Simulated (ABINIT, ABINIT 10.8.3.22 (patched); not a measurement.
**KZnF3 (Pm-3m): one start, several treatments of the self-energy**

How much does the gap of KZnF3 (Pm-3m) depend on the approximation to the self-energy?

Calculated with ABINIT 10.8.3.22 (patched build); PBE and many-body steps on it, plane waves.

### Step 1. Starting point

The structure is cubic, space group Pm-3m (No. 221). Conventional cell: a = 4.050 Å, b = 4.050 Å, c = 4.050 Å, α = 90.00°, β = 90.00°, γ = 90.00°. K has 12 F at 2.86 Å nearest. Nearest to Zn lie 6 F at 2.03 Å. Nearest to F lie 2 Zn at 2.03 Å and 4 K at 2.86 Å. Farther neighbours and most contacts between anions are not listed.

The cell and positions come from the Crystallography Open Database and are kept as given unless a step says otherwise.

### Step 2. Empty states on the mesh, 2×2×2 mesh, 81 bands

This step: ABINIT 10.8.3.22 (patched build); DFT, PBE, plane waves, norm-conserving pseudopotentials.

The sums over transitions need many empty states on a uniform mesh; this step solves for them.

run.abi reads:

```
acell 3*1.0 Angstrom
rprim 
  4.050000000000 0.000000000000 0.000000000000
  0.000000000000 4.050000000000 0.000000000000
  0.000000000000 0.000000000000 4.050000000000
ntypat 3
znucl 19 30 9
natom 5
typat 1 2 3 3 3
xred 
  0.000000000000 0.000000000000 0.000000000000
  0.500000000000 0.500000000000 0.500000000000
  0.500000000000 0.500000000000 0.000000000000
  0.000000000000 0.500000000000 0.500000000000
  0.500000000000 0.000000000000 0.500000000000
pp_dirpath "pseudos"
pseudos "K.upf, Zn.upf, F.upf"
ecut 38
ngkpt 2 2 2
nshiftk 1
shiftk 0 0 0
kptopt 1
chksymbreak 0
iscf -2
irdden 1
istwfk *1
nband 81
nbdbuf 6
tolwfr 1e-09
nstep 60
prtvol 0
indata_prefix "in"
outdata_prefix "out"
tmpdata_prefix "tmp"
```

Command:

```bash
$ abinit run.abi > log
```

Numbers of over 12 decimals in the logs are rounded to 6 here.

The log of the run:

```text
.Version 10.8.3.22 of ABINIT. v10.8.2 released Aug 2026.

 Symmetries : space group Pm -3 m (#221); Bravais cP (primitive cubic)
[... echo of the input left out ...]
== DATASET  1 ==================================================================
-   mpi_nproc: 1, omp_nthreads: -1 (-1 if OMP is not activated)

--- !DatasetInfo
iteration_state: {dtset: 1, }
dimensions: {natom: 5, nkpt: 4, mband: 81, nsppol: 1, nspinor: 1, nspden: 1, mpw: 5056, }
cutoff_energies: {ecut:  38.0, pawecutdg:  -1.0, }
[...]
1.53786    1.53786    1.65826    1.65826    1.65826    1.66188    1.66188    1.69730
   1.69730    1.69730    1.72069    1.72069    1.72069    1.75973    1.79126    1.79128
   1.79132
 prteigrs : prtvol=0 or 1, do not print more k-points.

== END DATASET(S) ==============================================================
================================================================================

 -outvars: echo values of variables after computation  --------
            nband          81
             nkpt           4
          spgroup         221
 [... the other variables as echoed above ...]

 Calculation completed.
```

It took 41 s on 1 MPI rank of Arm Neoverse V1, shared host; peak memory 0.09 GiB.

Numbers from this step:

```yaml
gap: 3.991 eV
k_of_the_valence_top: 0.5, 0.5, 0.5
k_of_the_conduction_bottom: 0, 0, 0
least_direct_gap: 5.713 eV
k_points_computed: 4
lowest_point_of_the_top_converged_band_above_the_valence_top: 43.91 eV
```

On this mesh the gap is 3.991 eV.

The density comes from a self-consistent run that is not shown.

### Step 3. Screening, 2×2×2 mesh, 75 bands, screening to 122.5 eV

The RPA dielectric matrix is built and inverted for each q.

This step: RPA screening on PBE, plane waves, norm-conserving pseudopotentials.

run.abi, as its differences from that of step 2:

```diff
@@ -23,10 +23,11 @@
 chksymbreak 0
-iscf -2
-irdden 1
 istwfk *1
-nband 81
-nbdbuf 6
-tolwfr 1e-09
-nstep 60
-prtvol 0
+occopt 1
+irdwfk 1
+optdriver 3
+nband 75
+ecuteps 4.5
+inclvkb 2
+awtr 1
+symchi 1
 indata_prefix "in"
```

Command:

```bash
$ abinit run.abi > log
```

The log of the run:

```text
.Version 10.8.3.22 of ABINIT. v10.8.2 released Aug 2026.

 Symmetries : space group Pm -3 m (#221); Bravais cP (primitive cubic)
[... echo of the input left out ...]
== DATASET  1 ==================================================================
-   mpi_nproc: 1, omp_nthreads: -1 (-1 if OMP is not activated)

--- !DatasetInfo
iteration_state: {dtset: 1, }
dimensions: {natom: 5, nkpt: 4, mband: 75, nsppol: 1, nspinor: 1, nspden: 1, mpw: 5056, }
cutoff_energies: {ecut:  38.0, pawecutdg:  -1.0, }
electrons: {nelect:   5.00000000E+01, charge:   0.00000000E+00, occopt:   1.00000000E+00, tsmear:   1.00000000E-02, }

 SCREENING: Calculation of the susceptibility and dielectric matrices

 Based on a program developped by R.W. Godby, V. Olevano, G. Onida, and L. Reining.
 Incorporated in ABINIT by V. Olevano, G.-M. Rignanese, and M. Torrent.
.Using double precision arithmetic ; gwpc =  8

[... cell and pseudopotentials left out ...]
--------------------------------------------------------------------------------

 ==== K-mesh for the wavefunctions ====
 Number of points in the irreducible wedge :     4
[... list of points left out ...]
 Together with 48 symmetry operations and time-reversal symmetry
 yields     8 points in the full Brillouin Zone.

 ==== Q-mesh for the screening function ====
 Number of points in the irreducible wedge :     4
[... list of points left out ...]
 Together with 48 symmetry operations and time-reversal symmetry
 yields     8 points in the full Brillouin Zone.

 setmesh: FFT mesh size selected  =    30x   30x   30
          total number of points  =        27000

 vcoul_init : cutoff-mode = AUXILIARY_FUNCTION
 q-points for optical limit:   1
     1)      0.000010    0.000020    0.000030

- screening: taking advantage of time-reversal symmetry
- Maximum band index for partially occupied states nbvw = 25
- Remaining bands to be divided among processors   nbcw = 50
- Number of bands treated by each node ~50

 Number of electrons calculated from density =   50.0000; Expected =   50.0000
 average of density, n =  0.111534
 r_s =    1.2887
 omega_plasma =   32.2151 [eV]

 calculating chi0 at frequencies [eV] :
  1    0.000000E+00    0.000000E+00
  2    0.000000E+00    3.221512E+01

--------------------------------------------------------------------------------
  q-point number  1        q = ( 0.000000, 0.000000, 0.000000) [r.l.u.]
--------------------------------------------------------------------------------
[... chi0 elements left out ...]
 For q-point:  0.000010 0.000020 0.000030
  dielectric constant =   2.3086
  dielectric constant without local fields =   2.4416

  Average fulfillment of the sum rule on Im[epsilon] for q-point    1 :     28.66  [%]
[... wings left out ...]
  q-point number  2        q = ( 0.500000, 0.000000, 0.000000) [r.l.u.]
--------------------------------------------------------------------------------
[... chi0 elements left out ...]
  Average fulfillment of the sum rule on Im[epsilon] for q-point    2 :     34.97  [%]

 [... 2 further q-points ...]
```

Elapsed: 28 s, on 1 MPI rank; peak memory 0.25 GiB.

Numbers from this step:

```yaml
eps_infinity_with_local_fields_on_this_mesh_along_the_program_s_q_direction: 2.309
the_same_without_local_fields: 2.442
plasma_frequency: 32.22 eV
plane_waves_in_the_screening_matrix: 203
```

Local fields lower ε∞ by 5 %. On a Γ-centred mesh this coarse the value itself is usually too large, while a short band sum pulls it down.

### Step 4. G0W0, Godby-Needs plasmon pole

The self-energy is evaluated for the states that the input lists, and the levels follow from it, in one-shot runs by the linearised quasiparticle equation.

This step: G0W0 on PBE, plane waves, norm-conserving pseudopotentials.

run.abi, as its differences from that of step 3:

```diff
@@ -26,8 +26,17 @@
 irdwfk 1
-optdriver 3
+optdriver 4
 nband 75
+gwcalctyp 0
+ecutsigx 38
+symsigma 1
+nkptgw 2
+kptgw 
+  0.5000000000 0.5000000000 0.5000000000
+  0.0000000000 0.0000000000 0.0000000000
+bdgw 
+  24 28
+  23 28
 ecuteps 4.5
-inclvkb 2
-awtr 1
-symchi 1
+irdscr 1
+ppmodel 1
 indata_prefix "in"
```

Command:

```bash
$ abinit run.abi > log
```

The log of the run:

```text
.Version 10.8.3.22 of ABINIT. v10.8.2 released Aug 2026.

 Symmetries : space group Pm -3 m (#221); Bravais cP (primitive cubic)
[... echo of the input left out ...]
== DATASET  1 ==================================================================
-   mpi_nproc: 1, omp_nthreads: -1 (-1 if OMP is not activated)

--- !DatasetInfo
iteration_state: {dtset: 1, }
dimensions: {natom: 5, nkpt: 4, mband: 75, nsppol: 1, nspinor: 1, nspden: 1, mpw: 5056, }
cutoff_energies: {ecut:  38.0, pawecutdg:  -1.0, }
electrons: {nelect:   5.00000000E+01, charge:   0.00000000E+00, occopt:   1.00000000E+00, tsmear:   1.00000000E-02, }

 SIGMA: Calculation of the GW corrections

 Based on a program developped by R.W. Godby, V. Olevano, G. Onida, and L. Reining.
 Incorporated in ABINIT by V. Olevano, G.-M. Rignanese, and M. Torrent.
.Using double precision arithmetic ; gwpc =  8

[... cell and pseudopotentials left out ...]
--------------------------------------------------------------------------------

 ==== K-mesh for the wavefunctions ====
 Number of points in the irreducible wedge :     4
[... list of points left out ...]
 Together with 48 symmetry operations and time-reversal symmetry
 yields     8 points in the full Brillouin Zone.

 ==== Q-mesh for screening function ====
 Number of points in the irreducible wedge :     4
[... list of points left out ...]
 Together with 48 symmetry operations and time-reversal symmetry
 yields     8 points in the full Brillouin Zone.

 vcoul_init : cutoff-mode = AUXILIARY_FUNCTION
 q-points for optical limit:   1
     1)      0.000010    0.000020    0.000030
 setmesh: FFT mesh size selected  =    45x   45x   45
          total number of points  =        91125

 Number of electrons calculated from density =   50.0000; Expected =   50.0000
 average of density, n =  0.111534
 r_s =    1.2887
 omega_plasma =   32.2151 [eV]

 === KS Band Gaps ===
  >>>> For spin  1
   Minimum direct gap =   5.7127 [eV], located at k-point      :   0.0000  0.0000  0.0000
   Fundamental gap    =   3.9914 [eV], Top of valence bands at :   0.5000  0.5000  0.5000
                                       Bottom of conduction at :   0.0000  0.0000  0.0000
 SIGMA fundamental parameters:
 PLASMON POLE MODEL  1
 number of plane-waves for SigmaX                 4945
 number of plane-waves for SigmaC and W            203
 number of plane-waves for wavefunctions          4945
 number of bands                                    75
 number of independent spin polarizations            1
 number of spinorial components                      1
 number of k-points in IBZ                           4
 number of q-points in IBZ                           4
 number of symmetry operations                      48
 number of k-points in BZ                            8
 number of q-points in BZ                            8
 number of frequencies for dSigma/dE                 9
 frequency step for dSigma/dE [eV]                0.25
 number of omega for Sigma on real axis              0
 max omega for Sigma on real axis  [eV]           0.00
 zcut for avoiding poles [eV]                     0.10

 EPSILON^-1 parameters (SCR file):
 dimension of the eps^-1 matrix on file            203
 dimension of the eps^-1 matrix used               203
 number of plane-waves for wavefunctions          4945
 number of bands                                    75
 number of q-points in IBZ                           4
 number of frequencies                               2
 number of real frequencies                          1
 number of imag frequencies                          1

 matrix elements of self-energy operator (all in [eV])

 Perturbative Calculation

--- !SelfEnergy_ee
iteration_state: {dtset: 1, }
kpoint     : [   0.500,    0.500,    0.500, ]
spin       : 1
KS_gap     :    8.610
QP_gap     :   12.375
Delta_QP_KS:    3.766
data: !SigmaeeData |
     Band     E0 <VxcDFT>   SigX SigC(E0)      Z dSigC/dE  Sig(E)    E-E0       E
       24   2.046 -29.390 -36.513   5.290   0.824  -0.213 -30.901  -1.511   0.535
       25   2.046 -29.390 -36.513   5.290   0.824  -0.213 -30.901  -1.511   0.535
       26  10.655 -11.244  -5.750  -2.950   0.886  -0.129  -8.989   2.255  12.910
       27  10.655 -11.244  -5.750  -2.950   0.886  -0.129  -8.989   2.255  12.910
       28  10.655 -11.244  -5.750  -2.950   0.886  -0.129  -8.989   2.255  12.910

--- !SelfEnergy_ee
iteration_state: {dtset: 1, }
kpoint     : [   0.000,    0.000,    0.000, ]
spin       : 1
KS_gap     :    5.713
QP_gap     :    9.027
Delta_QP_KS:    3.314
data: !SigmaeeData |
     Band     E0 <VxcDFT>   SigX SigC(E0)      Z dSigC/dE  Sig(E)    E-E0       E
       23   0.324 -22.630 -29.881   5.384   0.810  -0.234 -24.143  -1.513  -1.188
       24   0.324 -22.630 -29.881   5.384   0.810  -0.234 -24.143  -1.513  -1.188
       25   0.324 -22.630 -29.881   5.384   0.810  -0.234 -24.143  -1.513  -1.188
       26   6.037 -13.076  -8.140  -2.883   0.878  -0.139 -11.275   1.802   7.839
       27  10.915  -9.920  -4.552  -2.816   0.895  -0.117  -7.636   2.285  13.199
       28  10.915  -9.920  -4.552  -2.816   0.895  -0.117  -7.636   2.285  13.199

== END DATASET(S) ==============================================================
================================================================================

 -outvars: echo values of variables after computation  --------
           etotal      0.0000000000E+00
            nband          75
             nkpt           4
          spgroup         221
 [... the other variables as echoed above ...]

 Calculation completed.
```

It took 12 s on 1 MPI rank; peak memory 0.29 GiB.

Numbers from this step:

| Quantity | Value |
| --- | --- |
| G0W0 gap on the points computed | 7.304 eV |
| starting gap on the mesh | 3.991 eV |
| k of the valence top | 0.5, 0.5, 0.5 |
| k of the conduction bottom | 0, 0, 0 |
| Z at the valence top | 0.824 |
| Z at the conduction bottom | 0.878 |
| least direct G0W0 gap on the computed points | 9.027 eV |

The gap on the mesh goes from 3.99 eV to 7.30 eV, a correction of +3.31 eV.

### Step 5. G0W0, Hybertsen-Louie plasmon pole

run.abi, as its differences from that of step 4:

```diff
@@ -40,3 +40,3 @@
 irdscr 1
-ppmodel 1
+ppmodel 2
 indata_prefix "in"
```

Command:

```bash
$ abinit run.abi > log
```

The log of the run:

```text
.Version 10.8.3.22 of ABINIT. v10.8.2 released Aug 2026.

 Symmetries : space group Pm -3 m (#221); Bravais cP (primitive cubic)
[... echo of the input left out ...]
== DATASET  1 ==================================================================
-   mpi_nproc: 1, omp_nthreads: -1 (-1 if OMP is not activated)

--- !DatasetInfo
iteration_state: {dtset: 1, }
dimensions: {natom: 5, nkpt: 4, mband: 75, nsppol: 1, nspinor: 1, nspden: 1, mpw: 5056, }
cutoff_energies: {ecut:  38.0, pawecutdg:  -1.0, }
electrons: {nelect:   5.00000000E+01, charge:   0.00000000E+00, occopt:   1.00000000E+00, tsmear:   1.00000000E-02, }

 SIGMA: Calculation of the GW corrections

 Based on a program developped by R.W. Godby, V. Olevano, G. Onida, and L. Reining.
 Incorporated in ABINIT by V. Olevano, G.-M. Rignanese, and M. Torrent.
.Using double precision arithmetic ; gwpc =  8

[... cell and pseudopotentials left out ...]
--------------------------------------------------------------------------------

 ==== K-mesh for the wavefunctions ====
 Number of points in the irreducible wedge :     4
[... list of points left out ...]
 Together with 48 symmetry operations and time-reversal symmetry
 yields     8 points in the full Brillouin Zone.

 ==== Q-mesh for screening function ====
 Number of points in the irreducible wedge :     4
[... list of points left out ...]
 Together with 48 symmetry operations and time-reversal symmetry
 yields     8 points in the full Brillouin Zone.

 vcoul_init : cutoff-mode = AUXILIARY_FUNCTION
 q-points for optical limit:   1
     1)      0.000010    0.000020    0.000030
 setmesh: FFT mesh size selected  =    45x   45x   45
          total number of points  =        91125

 Number of electrons calculated from density =   50.0000; Expected =   50.0000
[...]
number of omega for Sigma on real axis              0
 max omega for Sigma on real axis  [eV]           0.00
 zcut for avoiding poles [eV]                     0.10

 EPSILON^-1 parameters (SCR file):
 dimension of the eps^-1 matrix on file            203
 dimension of the eps^-1 matrix used               203
 number of plane-waves for wavefunctions          4945
 number of bands                                    75
 number of q-points in IBZ                           4
 number of frequencies                               2
 number of real frequencies                          1
 number of imag frequencies                          1

 matrix elements of self-energy operator (all in [eV])

 Perturbative Calculation

--- !SelfEnergy_ee
iteration_state: {dtset: 1, }
kpoint     : [   0.500,    0.500,    0.500, ]
spin       : 1
KS_gap     :    8.610
QP_gap     :   12.955
Delta_QP_KS:    4.345
data: !SigmaeeData |
     Band     E0 <VxcDFT>   SigX SigC(E0)      Z dSigC/dE  Sig(E)    E-E0       E
       24   2.046 -29.390 -36.513   4.724   0.907  -0.102 -31.566  -2.176  -0.130
       25   2.046 -29.390 -36.513   4.724   0.907  -0.102 -31.566  -2.176  -0.130
       26  10.655 -11.244  -5.750  -3.152   0.926  -0.080  -9.075   2.169  12.825
[...]
--- !SelfEnergy_ee
iteration_state: {dtset: 1, }
kpoint     : [   0.000,    0.000,    0.000, ]
spin       : 1
KS_gap     :    5.713
QP_gap     :    9.395
Delta_QP_KS:    3.682
data: !SigmaeeData |
     Band     E0 <VxcDFT>   SigX SigC(E0)      Z dSigC/dE  Sig(E)    E-E0       E
[...]
27  10.915  -9.920  -4.552  -3.063   0.930  -0.076  -7.777   2.143  13.057
       28  10.915  -9.920  -4.552  -3.063   0.930  -0.076  -7.777   2.143  13.057

== END DATASET(S) ==============================================================
================================================================================

 -outvars: echo values of variables after computation  --------
           etotal      0.0000000000E+00
            nband          75
             nkpt           4
          spgroup         221
 [... the other variables as echoed above ...]

 Calculation completed.
```

It took 11 s on 1 MPI rank; peak memory 0.29 GiB.

This step gave:

```
G0W0 gap on the points computed              : 7.729 eV
starting gap on the mesh                     : 3.991 eV
k of the valence top                         : 0.5, 0.5, 0.5
k of the conduction bottom                   : 0, 0, 0
Z at the valence top                         : 0.907
Z at the conduction bottom                   : 0.923
least direct G0W0 gap on the computed points : 9.395 eV
```

Against G0W0 in ABINIT (2×2×2 mesh, 75 bands, screening to 122.5 eV, Godby-Needs plasmon pole), the gap moves by +0.425 eV.

### Step 6. G0W0, von der Linden-Horsch plasmon pole

run.abi, as its differences from that of step 5:

```diff
@@ -40,3 +40,3 @@
 irdscr 1
-ppmodel 2
+ppmodel 3
 indata_prefix "in"
```

Command:

```bash
$ abinit run.abi > log
```

The log of the run:

```text
.Version 10.8.3.22 of ABINIT. v10.8.2 released Aug 2026.

 Symmetries : space group Pm -3 m (#221); Bravais cP (primitive cubic)
[... echo of the input left out ...]
== DATASET  1 ==================================================================
-   mpi_nproc: 1, omp_nthreads: -1 (-1 if OMP is not activated)

--- !DatasetInfo
iteration_state: {dtset: 1, }
dimensions: {natom: 5, nkpt: 4, mband: 75, nsppol: 1, nspinor: 1, nspden: 1, mpw: 5056, }
cutoff_energies: {ecut:  38.0, pawecutdg:  -1.0, }
[...]
Band     E0 <VxcDFT>   SigX SigC(E0)      Z dSigC/dE  Sig(E)    E-E0       E
[...]
27  10.915  -9.920  -4.552  -2.968   0.941  -0.062  -7.661   2.259  13.174
       28  10.915  -9.920  -4.552  -2.968   0.941  -0.062  -7.661   2.259  13.174

== END DATASET(S) ==============================================================
================================================================================

 -outvars: echo values of variables after computation  --------
           etotal      0.0000000000E+00
            nband          75
             nkpt           4
          spgroup         221
 [... the other variables as echoed above ...]

 Calculation completed.
```

Run time: 7.2 s. Hardware: 1 MPI rank; peak memory 0.29 GiB.

This step gave:

```
G0W0 gap on the points computed              : 7.202 eV
starting gap on the mesh                     : 3.991 eV
k of the valence top                         : 0.5, 0.5, 0.5
k of the conduction bottom                   : 0, 0, 0
least direct G0W0 gap on the computed points : 9.126 eV
```

Against G0W0 in ABINIT (2×2×2 mesh, 75 bands, screening to 122.5 eV, Godby-Needs plasmon pole), the gap moves by −0.102 eV.

(Part 1 of 3 ends here.)

[Paths, hosts, dates, memory and timing lines, banners, echoed tables and standing remarks are left out of the program output.]

[Logs are printed without paths, hosts, clocks, repeated set-up lines and the standing remarks that a program may print on its own settings, such as how far it seeks lower states.]

[Runs of the session that timed out or met a known fault of the program may be left out.]

[Hosts, paths, dates, database ids (printed as entryN), source tags and the programs' standing remarks are cut or masked in the printed files.]

[G0W0 gaps are taken among the corrected bands and points alone; a level outside them can change the order at an edge.]

[Where the unnamed code stands beside ABINIT at settings called matched, ABINIT's density can come from a denser mesh and the files from another edition; pairs whose starting gaps differed by over 0.03 eV were left out, so agreement reads better than it is.]
